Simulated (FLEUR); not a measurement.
# CeSb: cost and accuracy of the functional

Two starts of CeSb are run at each set of the functional. What moves?

Method: several functionals, all with U = 6 eV on Ce f; all-electron FLAPW, Dirac cores, scalar-relativistic bands, in FLEUR MaX-R8.1.

Report form: the programs' logs are mostly left out.

The database entry behind the starting cell differs from later determinations by our own check (about 0.3 % short), so it need not match the best structure at ambient conditions.

### 1. The starting structure

It takes space group Fm-3m (No. 225, cubic). The conventional cell has a = 6.399 Å, b = 6.399 Å, c = 6.399 Å, α = 90.00°, β = 90.00°, γ = 90.00°. Nearest to Ce lie 6 Sb at 3.20 Å. Nearest to Sb lie 6 Ce at 3.20 Å. Farther neighbours are not listed.

Coordinates:

```cif
data_structure
_symmetry_space_group_name_H-M 'Fm-3m'
_symmetry_Int_Tables_number 225
_cell_length_a 6.3990
_cell_length_b 6.3990
_cell_length_c 6.3990
_cell_angle_alpha 90.000
_cell_angle_beta 90.000
_cell_angle_gamma 90.000
_cell_volume 262.02
loop_
_atom_site_label
_atom_site_type_symbol
_atom_site_symmetry_multiplicity
_atom_site_Wyckoff_symbol
_atom_site_fract_x
_atom_site_fract_y
_atom_site_fract_z
_atom_site_occupancy
Ce1 Ce 4 a 0.00000 0.00000 0.00000 1
Sb1 Sb 4 b 0.50000 0.00000 0.00000 1
```

### 2. Set 1 (LDA (VWN)), start ferro +

Each set takes another functional on the same cell and mesh.

The file n_mmp_mat seeds the f occupations with whole cubic orbitals by Hund's first rule, so that the U acts from the first pass. inpgen writes inp.xml from crystal.txt; cutoffs, mixing, functional, smearing and local orbitals are then set in the file. The k list default-1 (kpts.xml, not shown) is a Γ-centred 8×8×8 mesh; where the ranks do not divide the number of points, some are split in two of half the weight.

The input, inp.xml:

```
<?xml version="1.0" encoding="UTF-8" standalone="no"?>
<fleurInput fleurInputVersion="0.39">
   <comment>
      CeSb
   </comment>
   <calculationSetup>
      <cutoffs Kmax="3.6" Gmax="10.8" GmaxXC="10.8" numbands="0"/>
      <scfLoop itmax="130" minDistance="0.0001" maxIterBroyd="15" imix="Anderson" alpha="0.05" precondParam="0.0" spinf="2.0" sdNocoIR="T"/>
      <coreElectrons ctail="T" frcor="F" kcrel="0" coretail_lmax="0"/>
      <xcFunctional name="vwn" relativisticCorrections="F"/>
      <magnetism jspins="2"/>
      <soc l_soc="F" theta="0.0" phi="0.0" spav="F"/>
      <expertModes spex="0" secvar="F"/>
      <geometryOptimization l_f="F" forcealpha="1.0" forcemix="BFGS" epsdisp="0.00001" epsforce="0.00001"/>
      <ldaU l_linMix="F" mixParam="0.05" spinf="1.0"/>
   </calculationSetup>
   <cell>
      <bzIntegration valenceElectrons="27.0" mode="hist" fermiSmearingEnergy="0.00293995">
         <kPointListSelection listName="default-1"/>
         <xi:include xmlns:xi="http://www.w3.org/2001/XInclude" href="kpts.xml"> </xi:include>
      </bzIntegration>
      <xi:include xmlns:xi="http://www.w3.org/2001/XInclude" href="sym.xml"> </xi:include>
      <bulkLattice scale="1.0">
         <bravaisMatrix>
            <row-1>    0.0000000000000000     6.0461787356576995     6.0461787356576995</row-1>
            <row-2>    6.0461787356576995     0.0000000000000000     6.0461787356576995</row-2>
            <row-3>    6.0461787356576995     6.0461787356576995     0.0000000000000000</row-3>
         </bravaisMatrix>
      </bulkLattice>
   </cell>
   <atomSpecies>
      <species name="Cerium (Ce1.000" element="Ce" atomicNumber="58">
         <mtSphere radius="2.8" gridPoints="925" logIncrement="0.014"/>
         <atomicCutoffs lmax="10" lnonsphr="8"/>
         <electronConfig flipSpins="F">
            <coreConfig>(1s1/2) (2s1/2) (2p1/2) (2p3/2) (3s1/2) (3p1/2) (3p3/2) (4s1/2) (3d3/2) (3d5/2) (4p1/2) (4p3/2) (4d3/2) (4d5/2)</coreConfig>
            <valenceConfig>(5s1/2) (5p1/2) (5p3/2) (6s1/2) (5d3/2) (5d5/2) (4f5/2) (4f7/2)</valenceConfig>
            <stateOccupation state="(5d3/2)" spinUp="0.2" spinDown="0.2"/>
            <stateOccupation state="(5d5/2)" spinUp="0.3" spinDown="0.3"/>
            <stateOccupation state="(4f5/2)" spinUp="0.4285714285714" spinDown="0.0"/>
            <stateOccupation state="(4f7/2)" spinUp="0.5714285714286" spinDown="0.0"/>
         </electronConfig>
         <energyParameters s="6" p="6" d="5" f="4"/>
         <ldaU l="3" U="6.0" J="0.0" l_amf="F"/>
         <lo type="SCLO" l="0" n="5" eDeriv="0"/>
         <lo type="SCLO" l="1" n="5" eDeriv="0"/>
      </species>
      <species name="Antimony (Sb)" element="Sb" atomicNumber="51">
         <mtSphere radius="2.8" gridPoints="925" logIncrement="0.014"/>
         <atomicCutoffs lmax="10" lnonsphr="8"/>
         <electronConfig flipSpins="F">
            <coreConfig>(1s1/2) (2s1/2) (2p1/2) (2p3/2) (3s1/2) (3p1/2) (3p3/2) (4s1/2) (3d3/2) (3d5/2) (4p1/2) (4p3/2)</coreConfig>
            <valenceConfig>(5s1/2) (4d3/2) (4d5/2) (5p1/2) (5p3/2)</valenceConfig>
            <stateOccupation state="(5p1/2)" spinUp="0.500000" spinDown="0.500000"/>
            <stateOccupation state="(5p3/2)" spinUp="1.000000" spinDown="1.000000"/>
         </electronConfig>
         <energyParameters s="5" p="5" d="5" f="4"/>
         <lo type="SCLO" l="2" n="4" eDeriv="0"/>
      </species>
   </atomSpecies>
   <atomGroups>
      <atomGroup species="Cerium (Ce1.000">
         <relPos label="                   1">.0000000000 .0000000000 .0000000000</relPos>
         <force calculate="T" relaxXYZ="TTT"/>
      </atomGroup>
      <atomGroup species="Antimony (Sb)">
         <relPos label="                   2">1.000/2.000 1.000/2.000 1.000/2.000</relPos>
         <force calculate="T" relaxXYZ="TTT"/>
      </atomGroup>
   </atomGroups>
   <output dos="F" band="F" slice="F">
      <bandDOS minEnergy="-.5*Htr" maxEnergy="0.5*Htr" sigma="0.015" storeEVData="T"/>
      <plotting iplot="0" polar="F">
         <plot TwoD="T" vec1="  1.0  0.0  0.0" vec2="  0.0  1.0  0.0" vec3="  0.0  0.0  1.0" zero="  0.0  0.0  0.0" file="plot"/>
      </plotting>
      <moessbauerParams electricFieldGradient="F" isomerShift="F" coreHyperfine="F" valenceHyperfine="F"/>
   </output>
</fleurInput>
```

The input, crystal.txt:

```
CeSb
&input film=F cartesian=F /
0.00000000000  3.19950000000  3.19950000000
3.19950000000  0.00000000000  3.19950000000
3.19950000000  3.19950000000  0.00000000000
1.8897261246
1.0 1.0 1.0

2
58 0.00000000000  0.00000000000  0.00000000000 : 1.000
51 0.50000000000  0.50000000000  0.50000000000

&kpt div1=8 div2=8 div3=8 gamma=T /
```

On the command line:

```
> OMP_NUM_THREADS=1 inpgen -f crystal.txt > inpgen.log  # inp.xml is then edited as shown
> OMP_NUM_THREADS=1 mpirun -n 4 fleur_MPI > fleur.log
```

Elapsed: 13 s, on 4 MPI ranks of Intel Xeon Platinum 8559C (Emerald Rapids), shared host; peak memory 0.26 GiB.

This step gave:

```
free energy                                                       : -417343.7208 eV
program's band gap on this mesh (in a metal only a level spacing) : 0.07015 eV
magnetization                                                     : 1.009 μB
final state                                                       : ferromagnetic
largest moment                                                    : 1.001 μB
```

After 14 cycles the largest moment stands at 1.00 μB.

### 3. Set 1 (LDA (VWN)), start antiferro q=(0,1/2,1/2) +-

The second start gives the energy difference between the two end states, the quantity that is followed from set to set. Its q is in fractions of the primitive cell's reciprocal vectors.

The k list default-1 (kpts.xml, not shown) is a Γ-centred 8×4×8 mesh.

inp.xml, as its differences from that of step 2:

```diff
@@ -17,3 +17,3 @@
    <cell>
-      <bzIntegration valenceElectrons="27.0" mode="hist" fermiSmearingEnergy="0.00293995">
+      <bzIntegration valenceElectrons="54.0" mode="hist" fermiSmearingEnergy="0.00293995">
          <kPointListSelection listName="default-1"/>
@@ -25,4 +25,4 @@
             <row-1>    0.0000000000000000     6.0461787356576995     6.0461787356576995</row-1>
-            <row-2>    6.0461787356576995     0.0000000000000000     6.0461787356576995</row-2>
-            <row-3>    6.0461787356576995     6.0461787356576995     0.0000000000000000</row-3>
+            <row-2>   12.0923574713153990     0.0000000000000000    12.0923574713153990</row-2>
+            <row-3>   12.0923574713153990     6.0461787356576995     6.0461787356576995</row-3>
          </bravaisMatrix>
@@ -41,2 +41,18 @@
             <stateOccupation state="(4f7/2)" spinUp="0.5714285714286" spinDown="0.0"/>
+         </electronConfig>
+         <energyParameters s="6" p="6" d="5" f="4"/>
+         <ldaU l="3" U="6.0" J="0.0" l_amf="F"/>
+         <lo type="SCLO" l="0" n="5" eDeriv="0"/>
+         <lo type="SCLO" l="1" n="5" eDeriv="0"/>
+      </species>
+      <species name="Cerium (Ce-1.000" element="Ce" atomicNumber="58">
+         <mtSphere radius="2.8" gridPoints="925" logIncrement="0.014"/>
+         <atomicCutoffs lmax="10" lnonsphr="8"/>
+         <electronConfig flipSpins="F">
+            <coreConfig>(1s1/2) (2s1/2) (2p1/2) (2p3/2) (3s1/2) (3p1/2) (3p3/2) (4s1/2) (3d3/2) (3d5/2) (4p1/2) (4p3/2) (4d3/2) (4d5/2)</coreConfig>
+            <valenceConfig>(5s1/2) (5p1/2) (5p3/2) (6s1/2) (5d3/2) (5d5/2) (4f5/2) (4f7/2)</valenceConfig>
+            <stateOccupation state="(5d3/2)" spinUp="0.2" spinDown="0.2"/>
+            <stateOccupation state="(5d5/2)" spinUp="0.3" spinDown="0.3"/>
+            <stateOccupation state="(4f5/2)" spinUp="0.0" spinDown="0.4285714285714"/>
+            <stateOccupation state="(4f7/2)" spinUp="0.0" spinDown="0.5714285714286"/>
          </electronConfig>
@@ -65,4 +81,12 @@
       </atomGroup>
+      <atomGroup species="Cerium (Ce-1.000">
+         <relPos label="                   2">.0000000000 1.000/2.000 .0000000000</relPos>
+         <force calculate="T" relaxXYZ="TTT"/>
+      </atomGroup>
       <atomGroup species="Antimony (Sb)">
-         <relPos label="                   2">1.000/2.000 1.000/2.000 1.000/2.000</relPos>
+         <relPos label="                   3">1.000/2.000 .0000000000 1.000/2.000</relPos>
+         <force calculate="T" relaxXYZ="TTT"/>
+      </atomGroup>
+      <atomGroup species="Antimony (Sb)">
+         <relPos label="                   4">1.000/2.000 1.000/2.000 1.000/2.000</relPos>
          <force calculate="T" relaxXYZ="TTT"/>
```

The input, crystal.txt:

```
CeSb
&input film=F cartesian=F /
0.00000000000  3.19950000000  3.19950000000
6.39900000000  0.00000000000  6.39900000000
6.39900000000  3.19950000000  3.19950000000
1.8897261246
1.0 1.0 1.0

4
58 0.00000000000  0.00000000000  0.00000000000 : 1.000
58 0.00000000000  0.50000000000  0.00000000000 : -1.000
51 0.50000000000  0.00000000000  0.50000000000
51 0.50000000000  0.50000000000  0.50000000000

&kpt div1=8 div2=4 div3=8 gamma=T /
```

Elapsed: 2.1 min, on 4 MPI ranks; peak memory 0.58 GiB; 8.3 min of CPU time.

Spin moment in the muffin-tin sphere by atom:

| atom | spin moment in the muffin-tin sphere (μB) |
| --- | --- |
| Ce1 | 1.01 |
| Ce2 | -1.01 |
| Sb3 | 0.01 |
| Sb4 | -0.01 |

Read from the output:

```yaml
free_energy: -834687.4432 eV
program_s_band_gap_on_this_mesh_in_a_metal_only_a_level_spacing: 6.16e-7 eV
magnetization: 0 μB
final_state: antiferromagnetic
```

This start lies -0.8 meV a seeded atom from the first; its largest moment is 1.01 μB.

### 4. Set 2 (PBE), start ferro +

The k list default-1 (kpts.xml, not shown) is a Γ-centred 8×8×8 mesh.

inp.xml, as its differences from that of step 3:

```diff
@@ -9,3 +9,3 @@
       <coreElectrons ctail="T" frcor="F" kcrel="0" coretail_lmax="0"/>
-      <xcFunctional name="vwn" relativisticCorrections="F"/>
+      <xcFunctional name="pbe" relativisticCorrections="F"/>
       <magnetism jspins="2"/>
@@ -17,3 +17,3 @@
    <cell>
-      <bzIntegration valenceElectrons="54.0" mode="hist" fermiSmearingEnergy="0.00293995">
+      <bzIntegration valenceElectrons="27.0" mode="hist" fermiSmearingEnergy="0.00293995">
          <kPointListSelection listName="default-1"/>
@@ -25,4 +25,4 @@
             <row-1>    0.0000000000000000     6.0461787356576995     6.0461787356576995</row-1>
-            <row-2>   12.0923574713153990     0.0000000000000000    12.0923574713153990</row-2>
-            <row-3>   12.0923574713153990     6.0461787356576995     6.0461787356576995</row-3>
+            <row-2>    6.0461787356576995     0.0000000000000000     6.0461787356576995</row-2>
+            <row-3>    6.0461787356576995     6.0461787356576995     0.0000000000000000</row-3>
          </bravaisMatrix>
@@ -41,18 +41,2 @@
             <stateOccupation state="(4f7/2)" spinUp="0.5714285714286" spinDown="0.0"/>
-         </electronConfig>
-         <energyParameters s="6" p="6" d="5" f="4"/>
-         <ldaU l="3" U="6.0" J="0.0" l_amf="F"/>
-         <lo type="SCLO" l="0" n="5" eDeriv="0"/>
-         <lo type="SCLO" l="1" n="5" eDeriv="0"/>
-      </species>
-      <species name="Cerium (Ce-1.000" element="Ce" atomicNumber="58">
-         <mtSphere radius="2.8" gridPoints="925" logIncrement="0.014"/>
-         <atomicCutoffs lmax="10" lnonsphr="8"/>
-         <electronConfig flipSpins="F">
-            <coreConfig>(1s1/2) (2s1/2) (2p1/2) (2p3/2) (3s1/2) (3p1/2) (3p3/2) (4s1/2) (3d3/2) (3d5/2) (4p1/2) (4p3/2) (4d3/2) (4d5/2)</coreConfig>
-            <valenceConfig>(5s1/2) (5p1/2) (5p3/2) (6s1/2) (5d3/2) (5d5/2) (4f5/2) (4f7/2)</valenceConfig>
-            <stateOccupation state="(5d3/2)" spinUp="0.2" spinDown="0.2"/>
-            <stateOccupation state="(5d5/2)" spinUp="0.3" spinDown="0.3"/>
-            <stateOccupation state="(4f5/2)" spinUp="0.0" spinDown="0.4285714285714"/>
-            <stateOccupation state="(4f7/2)" spinUp="0.0" spinDown="0.5714285714286"/>
          </electronConfig>
@@ -81,12 +65,4 @@
       </atomGroup>
-      <atomGroup species="Cerium (Ce-1.000">
-         <relPos label="                   2">.0000000000 1.000/2.000 .0000000000</relPos>
-         <force calculate="T" relaxXYZ="TTT"/>
-      </atomGroup>
       <atomGroup species="Antimony (Sb)">
-         <relPos label="                   3">1.000/2.000 .0000000000 1.000/2.000</relPos>
-         <force calculate="T" relaxXYZ="TTT"/>
-      </atomGroup>
-      <atomGroup species="Antimony (Sb)">
-         <relPos label="                   4">1.000/2.000 1.000/2.000 1.000/2.000</relPos>
+         <relPos label="                   2">1.000/2.000 1.000/2.000 1.000/2.000</relPos>
          <force calculate="T" relaxXYZ="TTT"/>
```

The input, crystal.txt:

```
CeSb
&input film=F cartesian=F /
0.00000000000  3.19950000000  3.19950000000
3.19950000000  0.00000000000  3.19950000000
3.19950000000  3.19950000000  0.00000000000
1.8897261246
1.0 1.0 1.0

2
58 0.00000000000  0.00000000000  0.00000000000 : 1.000
51 0.50000000000  0.50000000000  0.50000000000

&kpt div1=8 div2=8 div3=8 gamma=T /
```

Run time: 16 s. Hardware: 4 MPI ranks; peak memory 0.28 GiB.

This step gave:

```yaml
free_energy: -417669.6398 eV
program_s_band_gap_on_this_mesh_in_a_metal_only_a_level_spacing: 0.07636 eV
magnetization: 1.010 μB
final_state: ferromagnetic
largest_moment: 1.001 μB
```

The largest moment is that of set 1, at 1.2 times its CPU time.

### 5. Set 2 (PBE), start antiferro q=(0,1/2,1/2) +-

The k list default-1 (kpts.xml, not shown) is a Γ-centred 8×4×8 mesh.

inp.xml, as its differences from that of step 4:

```diff
@@ -17,3 +17,3 @@
    <cell>
-      <bzIntegration valenceElectrons="27.0" mode="hist" fermiSmearingEnergy="0.00293995">
+      <bzIntegration valenceElectrons="54.0" mode="hist" fermiSmearingEnergy="0.00293995">
          <kPointListSelection listName="default-1"/>
@@ -25,4 +25,4 @@
             <row-1>    0.0000000000000000     6.0461787356576995     6.0461787356576995</row-1>
-            <row-2>    6.0461787356576995     0.0000000000000000     6.0461787356576995</row-2>
-            <row-3>    6.0461787356576995     6.0461787356576995     0.0000000000000000</row-3>
+            <row-2>   12.0923574713153990     0.0000000000000000    12.0923574713153990</row-2>
+            <row-3>   12.0923574713153990     6.0461787356576995     6.0461787356576995</row-3>
          </bravaisMatrix>
@@ -41,2 +41,18 @@
             <stateOccupation state="(4f7/2)" spinUp="0.5714285714286" spinDown="0.0"/>
+         </electronConfig>
+         <energyParameters s="6" p="6" d="5" f="4"/>
+         <ldaU l="3" U="6.0" J="0.0" l_amf="F"/>
+         <lo type="SCLO" l="0" n="5" eDeriv="0"/>
+         <lo type="SCLO" l="1" n="5" eDeriv="0"/>
+      </species>
+      <species name="Cerium (Ce-1.000" element="Ce" atomicNumber="58">
+         <mtSphere radius="2.8" gridPoints="925" logIncrement="0.014"/>
+         <atomicCutoffs lmax="10" lnonsphr="8"/>
+         <electronConfig flipSpins="F">
+            <coreConfig>(1s1/2) (2s1/2) (2p1/2) (2p3/2) (3s1/2) (3p1/2) (3p3/2) (4s1/2) (3d3/2) (3d5/2) (4p1/2) (4p3/2) (4d3/2) (4d5/2)</coreConfig>
+            <valenceConfig>(5s1/2) (5p1/2) (5p3/2) (6s1/2) (5d3/2) (5d5/2) (4f5/2) (4f7/2)</valenceConfig>
+            <stateOccupation state="(5d3/2)" spinUp="0.2" spinDown="0.2"/>
+            <stateOccupation state="(5d5/2)" spinUp="0.3" spinDown="0.3"/>
+            <stateOccupation state="(4f5/2)" spinUp="0.0" spinDown="0.4285714285714"/>
+            <stateOccupation state="(4f7/2)" spinUp="0.0" spinDown="0.5714285714286"/>
          </electronConfig>
@@ -65,4 +81,12 @@
       </atomGroup>
+      <atomGroup species="Cerium (Ce-1.000">
+         <relPos label="                   2">.0000000000 1.000/2.000 .0000000000</relPos>
+         <force calculate="T" relaxXYZ="TTT"/>
+      </atomGroup>
       <atomGroup species="Antimony (Sb)">
-         <relPos label="                   2">1.000/2.000 1.000/2.000 1.000/2.000</relPos>
+         <relPos label="                   3">1.000/2.000 .0000000000 1.000/2.000</relPos>
+         <force calculate="T" relaxXYZ="TTT"/>
+      </atomGroup>
+      <atomGroup species="Antimony (Sb)">
+         <relPos label="                   4">1.000/2.000 1.000/2.000 1.000/2.000</relPos>
          <force calculate="T" relaxXYZ="TTT"/>
```

The input, crystal.txt:

```
CeSb
&input film=F cartesian=F /
0.00000000000  3.19950000000  3.19950000000
6.39900000000  0.00000000000  6.39900000000
6.39900000000  3.19950000000  3.19950000000
1.8897261246
1.0 1.0 1.0

4
58 0.00000000000  0.00000000000  0.00000000000 : 1.000
58 0.00000000000  0.50000000000  0.00000000000 : -1.000
51 0.50000000000  0.00000000000  0.50000000000
51 0.50000000000  0.50000000000  0.50000000000

&kpt div1=8 div2=4 div3=8 gamma=T /
```

The job ended after 2.3 min (4 MPI ranks; peak memory 0.57 GiB).

Read from the output:

| Item | Value |
| --- | --- |
| free energy | -835339.2815 eV |
| program's band gap on this mesh (in a metal only a level spacing) | 1.53e-5 eV |
| magnetization | 0 μB |
| final state | antiferromagnetic |
| largest moment | 1.012 μB |

This start lies -0.9 meV a seeded atom from the first, a change of -0.1 meV since set 1; its largest moment is 1.01 μB.

[end of part 1 of 3]

[Logs and program files are shortened in this print: banners, set-up blocks, solver, clock and traceback lines can be left out without a mark of their own.]

[Logs are printed without paths, hosts, clocks, repeated set-up lines and the standing remarks that a program may print on its own settings, such as how far it seeks lower states.]

[Hosts, paths, dates, database ids (printed as entryN), source tags and the programs' standing remarks are cut or masked in the printed files.]

[Where a cell is said to come from a database of computed structures, the database is the Materials Project.]
